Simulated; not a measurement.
# YSi2 after a short run at 150 K: spectral function in the small cell's zone, part 2 of 3

How much of the parent's band structure survives atomic motion in YSi2 after a short run at 150 K?

DFT, LDA, plane-wave PAW, default files, scalar-relativistic.

So far. Step 2 (Dynamics at 150 K): Mean square displacement at the end: Y 0.0051 Å², Si 0.0089 Å².

## (3) Effective bands

The supercell folds the bands of 8 small cells together. Projecting each state on the small cell's wave vectors undoes that and gives the initial-state part of what angle-resolved photoemission maps, without matrix elements.

The input, input.yaml:

```yaml
crystal:
  lattice:
    - [-5.775, 3.3341978046, 4.14]
    - [-5.775, 3.3341978046, -4.14]
    - [-3.85, -6.6683956092, 4.14]
  atoms:
    - { symbol: "Y", position: [0.8801687078, 0.6273704456, 0.7562473994] }
    - { symbol: "Y", position: [0.3769427063, 0.1153220403, 0.7356609212] }
    - { symbol: "Y", position: [0.2510457909, 0.7520143303, 0.4981099025] }
    - { symbol: "Y", position: [0.7445713261, 0.2484753623, 0.4988300517] }
    - { symbol: "Y", position: [0.6220159549, 0.8747895939, 0.2393898026] }
    - { symbol: "Y", position: [0.1309724121, 0.3675679488, 0.2452386372] }
    - { symbol: "Y", position: [0.5102914648, 0.4842628808, -0.0077450469] }
    - { symbol: "Y", position: [-0.0016315205, -0.0098543693, -0.004671346] }
    - { symbol: Si, position: [0.1550879901, 0.1794895508, 0.5051862251] }
    - { symbol: Si, position: [0.6699182582, 0.6619197164, 0.4997985669] }
    - { symbol: Si, position: [0.5536486914, 0.274768409, 0.2402798958] }
    - { symbol: Si, position: [0.0416714915, 0.7959530942, 0.2499064868] }
    - { symbol: Si, position: [0.9280773401, 0.399150941, -0.0020455552] }
    - { symbol: Si, position: [0.4050153777, 0.9232117705, 0.0017602537] }
    - { symbol: Si, position: [0.7970846863, 0.0365094758, 0.7401234911] }
    - { symbol: Si, position: [0.3081112404, 0.5175710643, 0.7487186919] }
    - { symbol: Si, position: [0.3157908439, 0.3433303886, 0.4978421612] }
    - { symbol: Si, position: [0.829847478, 0.8326173179, 0.4947272979] }
    - { symbol: Si, position: [0.7109213715, 0.4550841241, 0.2498777718] }
    - { symbol: Si, position: [0.2047526198, 0.9589091198, 0.256153248] }
    - { symbol: Si, position: [0.0912853566, 0.5740263457, -0.0032932882] }
    - { symbol: Si, position: [0.576150945, 0.0839251685, -0.0098691158] }
    - { symbol: Si, position: [0.9373261577, 0.2275617735, 0.7498558625] }
    - { symbol: Si, position: [0.4589223605, 0.7035119791, 0.7453913985] }
kpoints:
  mp_grid: { grid: [6, 6, 4] }
scf:
  occupations: { method: fermi_dirac, width: 0.05 }
  n_extra_bands: 25
hamiltonian:
  xc: lda
  pseudopotentials: { kind: paw }
output:
  forces: true
  stress: true
  dos:
    projected:
      site_lists:
        "Y": [0, 1, 2, 3, 4, 5, 6, 7]
        Si: [8, 9, 10, 11, 12, 13, 14, 15, 16, 17, 18, 19, 20, 21, 22, 23]
    de: 0.05
    e_range: [-30, 12]
    method: { smearing: { sigma: 0.1, scheme: gaussian } }
  eigenstates:
    kpoints:
      - [0.0, 0.0, 0.0]
      - [-0.0625, -0.0625, -0.125]
      - [-0.125, -0.125, -0.25]
      - [-0.1875, -0.1875, -0.375]
      - [-0.25, -0.25, -0.5]
      - [-0.3125, -0.3125, 0.375]
      # [... 32 more points ...]
      - [0.375, 0.375, 0.250001]
      - [0.5, -0.5, 0.166668]
    e_range: [-9.0, 4.0]
    unfold: { supercell_matrix: [[-1, 1, 1], [-1, 1, -1], [-2, -2, 1]] }
```

The run is started by

```bash
$ dft run input.yaml --threads 4 --pin off --max-ram 10240MiB --backend cpu --events-out ev --progress --plain --runs-dir out
```

Numbers of over 12 decimals in the logs are rounded to 6 here.

The log of the run:

```text
[...]
Crystal: 24 atoms, lattice volume = 425.150 Å³
Basis set: ecut = 420 eV, 8299 PW (Γ)
Bands: 101, of which v1, the nominal top of the filled ones, is band 76 counted from 1 (75 counted from 0)
Symmetry: 1 space group operations
[...]
k-points: 76 of 144 (time reversal used)
[...]
SCF iter   1: F=—  HF=-39716.015788 eV  |F-HF|=—  |Δ(HF+E_count)|=         —  Δρ=4.58e-3  dr2=5.12e-2  ethr=1.77e-3  ⟨swp⟩=6.8  Hψ=36867  notcnv=0  defer=287
[...]
SCF iter   6: F=-39716.000554 eV  HF=-39716.000554 eV  |F-HF|=1.08e-8  |Δ(HF+E_count)|=   1.72e-7  Δρ=1.97e-6  dr2=2.44e-8  ethr=6.58e-11  ⟨swp⟩=11.6  Hψ=38338  notcnv=0
SCF 1 converged in 6 iterations: F = -39716.000554 eV  dr2 = 2.44e-8
[...]
NSCF: frozen V_eff on 40 k-points
SCF converged after 6 iterations
Free energy (F): -39716.000554 eV
[...]
Internal energy: -39715.892546 eV  (E = F + TS)
E sigma→0 (E₀):  -39715.946550 eV
Entropy (-TS):   -0.108008 eV (-4.500 meV/atom)
Fermi energy:    11.814051 eV
[...]
--- Forces (eV/Å), atoms counted from 1 ---
  atom   1  Y      0.31242686     0.03481927    -0.43290915
  atom   2  Y     -0.14280513    -0.30308354    -0.03175679
  atom   3  Y      0.13954243    -0.06886641     0.08194244
  atom   4  Y     -0.01854039     0.23800677    -0.01539599
  atom   5  Y     -0.06124958    -0.24634142     0.24869823
  atom   6  Y     -0.05969766    -0.06849760    -0.30378818
  atom   7  Y     -0.31264409    -0.34993585    -0.44760145
  atom   8  Y     -0.18463558     0.19765331    -0.01884036
  atom   9  Si     0.76288181     0.04714076     0.34382499
  atom  10  Si     0.15849886     0.17954679     0.03126769
  atom  11  Si    -0.24410272    -0.45117569    -0.15684609
  atom  12  Si     0.91703457    -0.00719931     0.13687428
  atom  13  Si    -0.36657139     0.14438267    -0.04892101
  atom  14  Si     0.53118182     0.02175587     0.30896146
  atom  15  Si    -0.03187155    -0.43596328     0.33906733
  atom  16  Si    -0.12236609     0.55038674    -0.32447119
  atom  17  Si    -0.88286146     0.96536676     0.17842235
  atom  18  Si     0.03852941     0.15489006     0.02156577
  atom  19  Si     0.30330090    -0.09237727    -0.21756406
  atom  20  Si    -0.40379912     0.57850292     0.06106261
  atom  21  Si    -0.09862783    -0.73980735    -0.20728748
  atom  22  Si    -0.14051876     0.21130614     0.16852727
  atom  23  Si     0.05275553    -0.02618317     0.41568701
  atom  24  Si    -0.14588034    -0.53432505    -0.13051781
  max |Σ_I F_I| component: 1.95e-5 eV/Å
--- Stress (GPa, compression-positive) ---
        9.971675      -0.179079       0.044202
       -0.179079      10.320273       0.008160
        0.044202       0.008160      -4.464234
  P = ⅓ Tr σ = 5.2759 GPa (52.759 kbar)
--- Band table (eV; the first three rows and the last of 76) ---
  k-point 0: bands = [... 72 lower, 11.5882, 11.6516, 11.7703, 12.0362, 12.0908, 12.1384, 12.1569, 12.2249, ... 21 higher]
  k-point 1: bands = [... 72 lower, 11.0931, 11.6300, 11.6784, 11.8577, 12.0703, 12.1040, 12.2999, 12.4107, ... 21 higher]
  k-point 2: bands = [... 72 lower, 11.3120, 11.3801, 11.4791, 11.4971, 11.8091, 11.8830, 12.4177, 12.4971, ... 21 higher]
  k-point 75: bands = [... 72 lower, 10.9165, 11.4648, 11.8611, 11.9168, 11.9863, 12.0400, 12.3715, 12.3898, ... 21 higher]
```

Run time: 2.9 min. Hardware: 4 threads of AMD EPYC 7B13 (Zen 3), shared host; peak memory 2.9 GiB.

This step gave:

```
free energy                                    : -39716.0006 eV
energy at zero smearing                        : -39715.9465 eV
smearing term TS                               : 0.1080 eV
Fermi energy                                   : 11.81 eV
pressure                                       : 5.276 GPa
zero of energy                                 : Fermi level
share of occupied states in no projected shell : 0.0105 of the occupied states in the window
DOS at the Fermi level                         : 13.33 states/eV/cell
```

A(k,E), total over k along the path and E. Zero: Fermi level.

Ten even steps from '0' (0.01 eV⁻¹) to '9' (3.48 eV⁻¹), each cell a mean:
```
567433542211114543202352411231
136633232200114210522114200021
752364203200242461183423000023
221243102642467424279642000010
333212202142311336922430000200
201000111014200022631253333100
000000030004200002266643100000
000000021020231012012102100000
233200113210013321000000200000
210132102410000120013100120000
332113222232112332565510022124
865433320002334797410231004654
222433200000023212000033122100
021012100000121101100011442000
001000110000212000100012323310
002000010001110000200003100133
000100010012020000020024100000
000100003220200000013310100000
000110000100100000000000200000
000000000001100000000000020000
000020000012000000000000013100
000002000020000000000000001220
```
Columns: k along the path (Å⁻¹) from 0 to 4.82 (not evenly spaced); rows upwards: E (eV) from -8.7 to 2.45.

Peaks of A(k,E) at the labelled points: for each region the eleven nearest the zero at most, each over 6 % of that point's highest, and the highest may be left out; weight and spread sum the levels within three half widths or 0.3 eV, so near peaks share levels. Peaks of the spectral function:

| point | weight on | E (eV) | A (1/eV) | weight near the peak | rms spread of levels (eV) |
| --- | --- | --- | --- | --- | --- |
| Γ | total | -3.36 | 4.355 | 2.912 | 0.135 |
| Γ | total | -2.18 | 1.412 | 0.998 | 0.164 |
| Γ | total | -1.88 | 1.32 | 0.998 | 0.164 |
| Γ | total | -0.04 | 2.035 | 1.007 | 0.095 |
| Γ | total | 1.18 | 3.738 | 1.907 | 0.051 |
| Γ | total | 2.5 | 3.627 | 2.002 | 0.123 |
| M | total | -4.14 | 2.082 | 1.026 | 0.076 |
| M | total | -3.32 | 2.094 | 0.986 | 0.074 |
| M | total | -2.68 | 2.206 | 1.011 | 0.087 |
| M | total | 0.34 | 1.912 | 0.993 | 0.115 |
| M | total | 1.22 | 2.171 | 1.013 | 0.083 |
| M | total | 2.1 | 2.196 | 1.058 | 0.112 |
| K | total | -6.7 | 2.074 | 0.986 | 0.02 |
| K | total | -2.32 | 4.046 | 1.913 | 0.013 |
| K | total | 0.86 | 3.999 | 1.933 | 0.063 |
| K | total | 1.64 | 2.022 | 1.009 | 0.076 |
| A | total | -6.46 | 2.005 | 0.937 | 0 |
| A | total | -2.6 | 3.662 | 1.936 | 0.058 |
| A | total | -0.94 | 3.812 | 1.952 | 0.077 |
| A | total | 0.6 | 4.14 | 2.939 | 0.174 |
| A | total | 0.9 | 2.894 | 2.881 | 0.161 |
| A | total | 2.18 | 2.042 | 0.999 | 0.088 |
| L | total | -8.18 | 2.088 | 0.983 | 0.008 |
| L | total | -4.76 | 2.137 | 0.977 | 0.005 |
| L | total | -3.54 | 2.613 | 1.914 | 0.135 |
| L | total | -3.32 | 2.526 | 1.914 | 0.135 |
| L | total | -0.34 | 2.033 | 0.987 | 0.054 |
| H | total | -5.54 | 2.084 | 0.984 | 0.033 |
| H | total | -3.08 | 3.851 | 1.909 | 0.05 |
| H | total | 1.28 | 1.706 | 0.997 | 0.119 |

The DOS has structure finer than the step of the table below, so its rows give means over 1 eV, whole bins alone (the curve runs from -24.6 to 2.23 eV). Peaks (eV: height): total -22.6: 149; Si 3p -22.7: 3.87, -8.5: 3.22, -3.3: 14.5, -0.1: 5.21; Y 4d -3.3: 4.92, -1.6: 5.83, -0.1: 5.58; Si 3s -11.8: 4.22, -11.4: 3.95, -10.5: 4.79, -8.5: 2.84; Y 5p* -0.1: 1.15.

* holds the states left over by the projection beside any projected weight of its own. The DOS by E, zero at the Fermi level; means over each step; values in states/eV/cell:

| E (eV) | total | Si 3p | Y 4d | Si 3s | Y 5p* | Y 5s | Y 4p |
| --- | --- | --- | --- | --- | --- | --- | --- |
| -24 | 0 | 0 | 0 | 0 | 0 | 0 | 0 |
| -23 | 38.0 | 0.914 | 0.0996 | 0.164 | 0 | 0.0653 | 36.8 |
| -22 | 9.98 | 0.119 | 0.0178 | 0.00954 | 0 | 0.00832 | 9.82 |
| -21 | 0 | 0 | 0 | 0 | 0 | 0 | 0 |
| -20 | 0 | 0 | 0 | 0 | 0 | 0 | 0 |
| -19 | 0 | 0 | 0 | 0 | 0 | 0 | 0 |
| -18 | 0 | 0 | 0 | 0 | 0 | 0 | 0 |
| -17 | 0 | 0 | 0 | 0 | 0 | 0 | 0 |
| -16 | 0 | 0 | 0 | 0 | 0 | 0 | 0 |
| -15 | 0 | 0 | 0 | 0 | 0 | 0 | 0 |
| -14 | 0 | 0 | 0 | 0 | 0 | 0 | 0 |
| -13 | 0.474 | 0.0178 | 0.00841 | 0.304 | 0.00409 | 0.139 | 0 |
| -12 | 4.16 | 0.509 | 0.176 | 2.79 | 0.127 | 0.551 | 0 |
| -11 | 6.44 | 1.47 | 0.709 | 3.80 | 0.191 | 0.273 | 0 |
| -10 | 4.80 | 1.34 | 0.623 | 2.67 | 0.118 | 0.0468 | 0 |
| -9 | 3.52 | 1.52 | 0.406 | 1.45 | 0.0668 | 0.0675 | 0 |
| -8 | 4.91 | 2.35 | 0.503 | 1.91 | 0.0976 | 0.0461 | 0 |
| -7 | 3.18 | 1.68 | 0.367 | 1.06 | 0.0427 | 0.0277 | 0 |
| -6 | 5.67 | 3.98 | 0.560 | 0.712 | 0.0884 | 0.328 | 0 |
| -5 | 10.4 | 8.06 | 1.17 | 0.559 | 0.191 | 0.461 | 0 |
| -4 | 12.0 | 9.46 | 1.56 | 0.241 | 0.294 | 0.404 | 0 |
| -3 | 11.7 | 7.79 | 3.36 | 0.0857 | 0.312 | 0.139 | 0 |
| -2 | 8.06 | 3.00 | 4.42 | 0.273 | 0.281 | 0.0843 | 0 |
| -1 | 6.52 | 2.19 | 3.27 | 0.562 | 0.346 | 0.153 | 0 |
| 0 | 11.5 | 4.26 | 4.35 | 1.69 | 0.926 | 0.247 | 0 |
| 1 | 12.2 | 3.11 | 5.73 | 1.52 | 1.15 | 0.688 | 0 |

Simulated valence spectra by photon energy, shown to 13 eV, since a deeper line would dwarf them at some energies; the 100 % can be that line's tail at the edge; this run's widths, added to any smearing of the DOS itself: Gaussian 0.35 eV, Lorentzian 0.2 eV plus 0.08 an eV of depth. Intensity against binding energy, zero at the Fermi level; values in % of the maximum within 13 eV:

| binding energy (eV) | 21.2 eV | 150 eV | 900 eV | 1486.7 eV | 9251.7 eV |
| --- | --- | --- | --- | --- | --- |
| -1.0 | 3.73 | 3.83 | 5.69 | 6.24 | 5.41 |
| -0.5 | 8.57 | 7.81 | 11.0 | 11.4 | 8.53 |
| 0.0 | 59.4 | 49.6 | 66.5 | 66.4 | 42.0 |
| 0.5 | 81.5 | 68.9 | 91.9 | 91.6 | 58.9 |
| 1.0 | 75.0 | 51.5 | 72.0 | 69.4 | 35.6 |
| 1.5 | 97.4 | 61.2 | 86.1 | 80.8 | 33.0 |
| 2.0 | 95.6 | 64.8 | 86.6 | 80.9 | 31.9 |
| 2.5 | 80.3 | 64.9 | 77.7 | 72.1 | 28.3 |
| 3.0 | 75.3 | 83.3 | 83.2 | 76.1 | 30.0 |
| 3.5 | 67.7 | 97.9 | 87.2 | 79.8 | 36.3 |
| 4.0 | 45.2 | 84.7 | 70.5 | 65.8 | 37.1 |
| 4.5 | 38.0 | 79.0 | 65.8 | 62.5 | 40.0 |
| 5.0 | 32.8 | 72.3 | 61.6 | 59.9 | 43.5 |
| 5.5 | 24.5 | 58.4 | 51.6 | 51.8 | 42.4 |
| 6.0 | 18.2 | 43.9 | 42.3 | 44.2 | 40.5 |
| 6.5 | 14.2 | 34.2 | 36.8 | 40.1 | 39.5 |
| 7.0 | 12.7 | 31.3 | 36.8 | 41.3 | 42.7 |
| 7.5 | 13.1 | 33.3 | 40.9 | 46.6 | 49.7 |
| 8.0 | 14.2 | 37.4 | 47.1 | 54.2 | 59.1 |
| 8.5 | 14.8 | 38.9 | 50.2 | 58.2 | 64.6 |
| 9.0 | 12.5 | 32.6 | 44.1 | 51.8 | 58.9 |
| 9.5 | 11.0 | 28.9 | 41.8 | 49.9 | 58.4 |
| 10.0 | 14.0 | 37.0 | 55.0 | 66.0 | 78.5 |
| 10.5 | 16.0 | 44.0 | 66.5 | 80.2 | 97.0 |
| 11.0 | 11.9 | 42.1 | 65.2 | 79.6 | 99.7 |
| 11.5 | - | 36.4 | 58.6 | 72.7 | 95.2 |
| 12.0 | - | 28.1 | 47.4 | 59.9 | 81.8 |
| 12.5 | - | 18.7 | 33.7 | 43.5 | 60.9 |

Maxima picked by a test of local sharpness, so broad peaks and shoulders can be missing; peaks within 0.45 eV of a curve's cut are left out. Valence peaks, by row:

| photon energy (eV) | binding energy (eV) | height (% of the maximum within 13 eV) | main shell | its share (%) |
| --- | --- | --- | --- | --- |
| 21.2 | 10.4 | 16.09 | Y 4d | 82.47 |
| 21.2 | 8.4 | 14.85 | Y 4d | 79.37 |
| 21.2 | 3.2 | 77.8 | Y 4d | 90.57 |
| 21.2 | 1.65 | 100 | Y 4d | 97.23 |
| 21.2 | 0.3 | 87.61 | Y 4d | 94.81 |
| 150 | 22.6 | 169.2 | Y 4p | 97.87 |
| 150 | 10.6 | 44.23 | Si 3s | 60.38 |
| 150 | 8.35 | 39.2 | Si 3s | 43.25 |
| 150 | 3.35 | 100 | Si 3p | 71.17 |
| 150 | 2.15 | 65.31 | Y 4d | 52.72 |
| 150 | 0.3 | 75.22 | Y 4d | 42.51 |
| 900 | 22.6 | 758.2 | Y 4p | 99.58 |
| 900 | 10.65 | 67.25 | Si 3s | 67.4 |
| 900 | 8.45 | 50.32 | Si 3s | 57.42 |
| 900 | 3.3 | 92.02 | Y 4d | 52.94 |
| 900 | 1.65 | 88.39 | Y 4d | 77.99 |
| 900 | 0.3 | 100 | Y 4d | 58.89 |
| 1487 | 22.6 | 1102 | Y 4p | 99.7 |
| 1487 | 10.7 | 81.34 | Si 3s | 71.57 |
| 1487 | 8.45 | 58.3 | Si 3s | 63.56 |
| 1487 | 3.3 | 83.92 | Y 4d | 52.64 |
| 1487 | 1.65 | 82.73 | Y 4d | 75.54 |
| 1487 | 0.3 | 100 | Y 4d | 53.39 |
| 9252 | 22.6 | 1542 | Y 4p | 99.81 |
| 9252 | 10.85 | 100 | Si 3s | 79.14 |
| 9252 | 8.5 | 64.71 | Si 3s | 78.13 |
| 9252 | 5.05 | 43.56 | Si 3s | 38.87 |
| 9252 | 1.6 | 33.2 | Y 4d | 41.3 |
| 9252 | 0.3 | 64.89 | Si 3s | 59.47 |

The intensity has structure finer than the step of the table below, so its rows give means over 2 eV, whole bins alone (the curve runs from -24.6 to 1.43 eV). Peaks (eV: height): Y L-beta2 -1.8: 100.0; Si K-beta -3.6: 99.9; Si K-beta, E along x -4.6: 92.1; Si K-beta, E along y -4.6: 92.2; Si K-beta, E along z -3.3: 185.

Shapes are the site's partial DOS without matrix elements, which overweights lines from ligand s bands. The intensity by emission energy less the core level's binding energy, zero at the Fermi level; means over each step; values in % of the unpolarised maximum:

| emission energy less the core level's binding energy (eV) | Y L-beta2 | Si K-beta | Si K-beta, E along x | Si K-beta, E along y | Si K-beta, E along z | Si L2,3 |
| --- | --- | --- | --- | --- | --- | --- |
| -22 | 1.25 | 2.74 | 2.45 | 2.46 | 3.30 | 1.73 |
| -20 | 1.06 | 1.01 | 0.990 | 0.993 | 1.04 | 0.953 |
| -18 | 1.25 | 0.780 | 0.861 | 0.862 | 0.616 | 1.27 |
| -16 | 1.85 | 1.02 | 1.22 | 1.22 | 0.618 | 2.48 |
| -14 | 3.57 | 2.04 | 2.65 | 2.65 | 0.830 | 9.30 |
| -12 | 9.81 | 8.10 | 11.4 | 11.4 | 1.50 | 66.4 |
| -10 | 16.3 | 16.0 | 22.9 | 22.8 | 2.25 | 75.6 |
| -8 | 18.3 | 24.7 | 34.4 | 34.3 | 5.40 | 52.9 |
| -6 | 28.1 | 50.0 | 58.2 | 58.2 | 33.7 | 26.4 |
| -4 | 60.4 | 92.7 | 74.4 | 74.6 | 129 | 11.1 |
| -2 | 94.9 | 45.4 | 22.4 | 22.4 | 91.3 | 9.11 |
| 0 | 58.8 | 22.6 | 17.9 | 17.9 | 31.1 | 22.1 |

Shapes are the site's partial DOS without matrix elements, which overweights lines from ligand s bands. Emission peaks, by row:

| line | energy (eV) | height (%) |
| --- | --- | --- |
| Y L-beta2 | -1.8 | 100 |
| Si K-beta | -10.3 | 16.02 |
| Si K-beta | -3.6 | 100 |
| Si K-beta | -0.4 | 36.62 |
| Si K-beta, E along x | -10.35 | 23.03 |
| Si K-beta, E along x | -8.1 | 35.93 |
| Si K-beta, E along x | -4.6 | 92.2 |
| Si K-beta, E along x | -0.4 | 29.91 |
| Si K-beta, E along y | -10.35 | 23.01 |
| Si K-beta, E along y | -8.1 | 35.92 |
| Si K-beta, E along y | -4.6 | 92.21 |
| Si K-beta, E along y | -0.4 | 29.83 |
| Si K-beta, E along z | -3.3 | 185.5 |
| Si K-beta, E along z | -0.5 | 49.47 |
| Si L2,3 | -10.7 | 100 |
| Si L2,3 | -8.45 | 62.72 |
| Si L2,3 | -2 | 9.95 |
| Si L2,3 | -0.3 | 51.48 |

Recipe: projected DOS times atomic cross section and asymmetry factor (linear light, 54.7° from the polarisation), occupied states only, Fermi edge at 77 K, a Lorentzian width of 0.2 eV growing by 0.08 eV per eV of binding energy, and a resolution of 0.35 eV. Curves are cut 10 eV under the photon energy, above any shell that the free atom's threshold puts out of reach, or at the lower edge of the window: 11.2 eV at 21.2 eV, 24.6 eV at 150 eV, 24.6 eV at 900 eV, 24.6 eV at 1486.7 eV and 24.6 eV at 9251.7 eV. A star in tables and legends marks shells that hold the states left over by the projection (1.1 % of the filled ones), a stand-in for orbitals that the files don't project on. Matrix elements of the solid and inelastic losses aren't modelled, nor non-dipole terms, which matter above 3 keV.

How the area divides among the shells (%):

| shell | 21.2 eV | 150 eV | 900 eV | 1486.7 eV | 9251.7 eV |
| --- | --- | --- | --- | --- | --- |
| Si 3s | 1.9 | 13.2 | 8.6 | 8.2 | 8.7 |
| Si 3p | 7.4 | 29.5 | 5.9 | 3.6 | 0.7 |
| Y 4p | 0.0 | 42.4 | 74.7 | 80.7 | 87.8 |
| Y 4d | 90.3 | 14.3 | 10.2 | 6.9 | 1.2 |

States with weight above 0.08 nearest the zero at Γ of the zone, within the window kept, -9.0 to 2.5 eV (levels that the program groups as degenerate share a row):

| E (eV) | weight, total |
| --- | --- |
| -3.01 | 0.17 |
| -2.20 | 0.48 |
| -1.87 | 0.48 |
| -0.04 | 0.86 |
| 1.13 | 0.86 |
| 1.22 | 0.88 |
| 1.26 | 0.17 |
| 2.31 | 0.09 |
| 2.48 | 0.83 |
| 2.52 | 0.76 |

States with weight above 0.08 nearest the zero at M of the zone, within the window kept, -9.0 to 2.5 eV (levels that the program groups as degenerate share a row):

| E (eV) | weight, total |
| --- | --- |
| -3.32 | 0.09 |
| -3.26 | 0.24 |
| -2.68 | 0.97 |
| 0.34 | 0.77 |
| 0.67 | 0.10 |
| 1.19 | 0.29 |
| 1.22 | 0.64 |
| 2.09 | 0.52 |
| 2.11 | 0.10 |
| 2.13 | 0.33 |

States with weight above 0.08 nearest the zero at K of the zone, within the window kept, -9.0 to 2.5 eV (levels that the program groups as degenerate share a row):

| E (eV) | weight, total |
| --- | --- |
| -6.69 | 0.96 |
| -2.34 | 0.95 |
| -2.31 | 0.96 |
| 0.86 | 0.90 |
| 0.87 | 0.89 |
| 1.61 | 0.46 |
| 1.63 | 0.09 |
| 1.70 | 0.35 |

States with weight above 0.08 nearest the zero at A of the zone, within the window kept, -9.0 to 2.5 eV (levels that the program groups as degenerate share a row):

| E (eV) | weight, total |
| --- | --- |
| -2.55 | 0.74 |
| -0.99 | 0.96 |
| -0.90 | 0.94 |
| 0.56 | 0.67 |
| 0.58 | 0.62 |
| 0.64 | 0.36 |
| 0.68 | 0.11 |
| 0.75 | 0.10 |
| 0.93 | 0.94 |
| 2.18 | 0.89 |

At the Fermi level the DOS is 13.33 states/eV a cell, and on the broadened curves Y 4d holds 42 % of the total there.

(Continued in part 3 of 3.)

[Logs are printed without paths, hosts, clocks, repeated set-up lines and the standing remarks that a program may print on its own settings, such as how far it seeks lower states.]

[Hosts, paths, dates, database ids (printed as entryN), source tags and the programs' standing remarks are cut or masked in the printed files.]

[Maps of the electrostatic potential energy from the program leave out the sawtooth potential of an applied field or a dipole correction, so their vacuum need not be flat; work functions include it.]
